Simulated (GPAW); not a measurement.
Computed results, one entry a study.

BP (F-43m): one start, several treatments of the self-energy. The structure is cubic, space group F-43m (No. 216). The conventional cell has a = 4.538 Å, b = 4.538 Å, c = 4.538 Å, α = 90.00°, β = 90.00°, γ = 90.00°. Nearest to B lie 4 P at 1.97 Å. Nearest to P lie 4 B at 1.97 Å. Farther neighbours are not listed. The calculation used DFT, PBE, plane waves, PAW (and 1 further level or step) in GPAW 26.7.0, with cutoff 600 eV, GPAW PAW setups 1.2.1 data release, 6×6×6 k-mesh, nbands 132 in one of its runs. The G0W0, Godby-Needs plasmon pole is 2.001 eV, the G0W0 with rALDA vertex is 1.984 eV and the known limits are not at the basis limit. It took 3 runs, 4.2 min in all on 4 MPI ranks of Intel Xeon Platinum 8559C (Emerald Rapids), shared host (the runs of this entry). G0W0 with rALDA vertex: −0.017 eV against G0W0, Godby-Needs plasmon pole, at other bands or cutoff, so not like for like. With the rALDA kernel as a vertex the gap is 1.94 eV (in the polarisability), 2.09 eV (in the self-energy) and 2.03 eV (in both), against 2.00 eV without. The cell and positions come from the Crystallography Open Database and are kept as given unless a step says otherwise. Bands and cutoff are finite, so the gap is not at the basis limit. The miss can reach some tenths of an eV and take either sign; the mesh is an error of its own.

[Runs of the session that timed out or met a known fault of the program may be left out.]

[Hosts, paths, dates, database ids (printed as entryN), source tags and the programs' standing remarks are cut or masked in the printed files.]
